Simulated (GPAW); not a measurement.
# B K edge and coordination

What changes at the B K edge between sites of different coordination?

Each spectrum comes from a core-hole supercell calculation (GPAW, LDA, excited-electron core hole (neutral cell), supercells with 5.5 to 6.9 Å between holes, Gaussian full width 0.9 eV up to 4 eV, rising linearly to 3.5 eV at 25 eV). Logs are left out.

### 1. The absorbers

| crystal | absorber's surroundings | own zero (eV) | rising edge (eV) | first and strongest maxima up to 24 eV above its own zero, eV (height) |
| --- | --- | --- | --- | --- |
| LiB (P6_3/mmc) | 2 B at 1.55 Å (linear, site symmetry -6m2) | 184.2 | 184.5 | 0.9 eV (0.82), 4.5 eV (1.94), 7.7 eV (1.60), 11.6 eV (0.99) and 19.7 eV (1.12) |
| ZrB2 (P6/mmm) | 3 B at 1.83 Å (trigonal planar, site symmetry -6m2) | 185.3 | 185.6 | 1.2 eV (0.96), 5.0 eV (1.83) and 8.7 eV (1.67) |

The rising edge is the photon energy at which the scaled intensity first reaches 0.6 (total-energy differences, less 5.6 eV, the free-atom term for the hole's spin); it carries a common error. In the free atom LDA prices this hole about 2 eV below PBE, which is itself good to a few eV.

### 2. The spectra

Energy from 184.2 eV, the lowest zero; each curve has a mean of 1 over its first 20 eV:

| E (eV) | LiB | ZrB2 |
| --- | --- | --- |
| -2.00 | 0.00 | 0.00 |
| -1.25 | 0.00 | 0.00 |
| -0.50 | 0.07 | 0.00 |
| 0.25 | 0.61 | 0.01 |
| 1.00 | 0.82 | 0.27 |
| 1.75 | 0.67 | 0.83 |
| 2.50 | 0.90 | 0.93 |
| 3.25 | 1.04 | 0.78 |
| 4.00 | 1.68 | 1.08 |
| 4.75 | 1.86 | 1.23 |
| 5.50 | 1.53 | 1.61 |
| 6.25 | 1.34 | 1.80 |
| 7.00 | 1.40 | 1.49 |
| 7.75 | 1.60 | 1.41 |
| 8.50 | 1.31 | 1.60 |
| 9.25 | 0.81 | 1.64 |
| 10.00 | 0.65 | 1.66 |
| 10.75 | 0.82 | 1.50 |
| 11.50 | 0.99 | 1.22 |
| 12.25 | 0.93 | 1.04 |
| 13.00 | 0.80 | 0.98 |
| 13.75 | 0.65 | 0.91 |
| 14.50 | 0.52 | 0.82 |
| 15.25 | 0.50 | 0.76 |
| 16.00 | 0.59 | 0.71 |
| 16.75 | 0.74 | 0.59 |
| 17.50 | 0.91 | 0.43 |
| 18.25 | 1.04 | 0.33 |
| 19.00 | 1.10 | 0.30 |
| 19.75 | 1.12 | 0.32 |
| 20.50 | 1.10 | 0.37 |
| 21.25 | 1.05 | 0.41 |
| 22.00 | 0.95 | 0.45 |
| 22.75 | 0.87 | 0.53 |
| 23.50 | 0.85 | 0.62 |
| 24.25 | 0.87 | 0.70 |
| 25.00 | 0.90 | 0.74 |
| 25.75 | 0.90 | 0.73 |
| 26.50 | 0.84 | 0.68 |
| 27.25 | 0.75 | 0.61 |
| 28.00 | 0.66 | 0.53 |
| 28.75 | 0.58 | 0.47 |
| 29.50 | 0.52 | 0.44 |
| 30.25 | 0.47 | 0.45 |

### 3. Reading

After the best relative shift (up to 4 eV allowed) the shapes differ by 35 % r.m.s. (of the curve's own r.m.s. level). Between 0 and 20 eV on the axis shown, they part most near 9.8 eV, where ZrB2 (P6/mmm) is higher by 1.0. The rising edges span 1.1 eV, lowest for LiB (P6_3/mmc). The higher edge belongs to the site with more neighbours (3 against 2). A K edge sees empty p states on the absorber.

 Lifetime broadening is put in by hand, and intensities beyond about 20 eV depend on it. Meshes are coarse enough for small ripples in LiB (P6_3/mmc) and ZrB2 (P6/mmm). Some cells keep the holes under 6.5 Å apart, so shapes are probably not fully converged. The structures are entries of the Crystallography Open Database and the Materials Project (computed), used as given.

Measured cost of this study's runs, whether or not they are used above (GPAW, LDA), on shared hosts:

| run | formula | atoms | k-mesh | cutoff | spectrum's k-mesh | empty bands | core hole | hardware | wall time |
| --- | --- | --- | --- | --- | --- | --- | --- | --- | --- |
| SCF | ZrB2 | 3 | 9×9×7 | 430 eV | – | – | – | 2 MPI ranks of Arm Neoverse V2 | 5.5 s |
| SCF | ZrB2 | 18 | 4×4×3 | 430 eV | – | – | – | 2 MPI ranks of Arm Neoverse V2 | 100 s |
| core-level spectrum | ZrB2 | 18 | 4×4×3 | 430 eV | 5×5×4 | 143 | XCH | 2 MPI ranks of Arm Neoverse V2 | 7.3 min |
| SCF | ZrB2 | 9 | 5×5×5 | 430 eV | – | – | – | 2 MPI ranks of Arm Neoverse V2 | 35 s |
| SCF | LiB | 4 | 7×7×8 | 500 eV | – | – | – | 4 MPI ranks of Arm Neoverse V2 | 8.2 s |
| SCF | LiB | 24 | 3×3×3 | 500 eV | – | – | – | 4 MPI ranks of Arm Neoverse V2 | 22 s |
| core-level spectrum | LiB | 24 | 3×3×3 | 500 eV | 4×4×4 | 156 | XCH | 4 MPI ranks of Arm Neoverse V2 | 5.3 min |

[Hosts, paths, dates, database ids (printed as entryN), source tags and the programs' standing remarks are cut or masked in the printed files.]
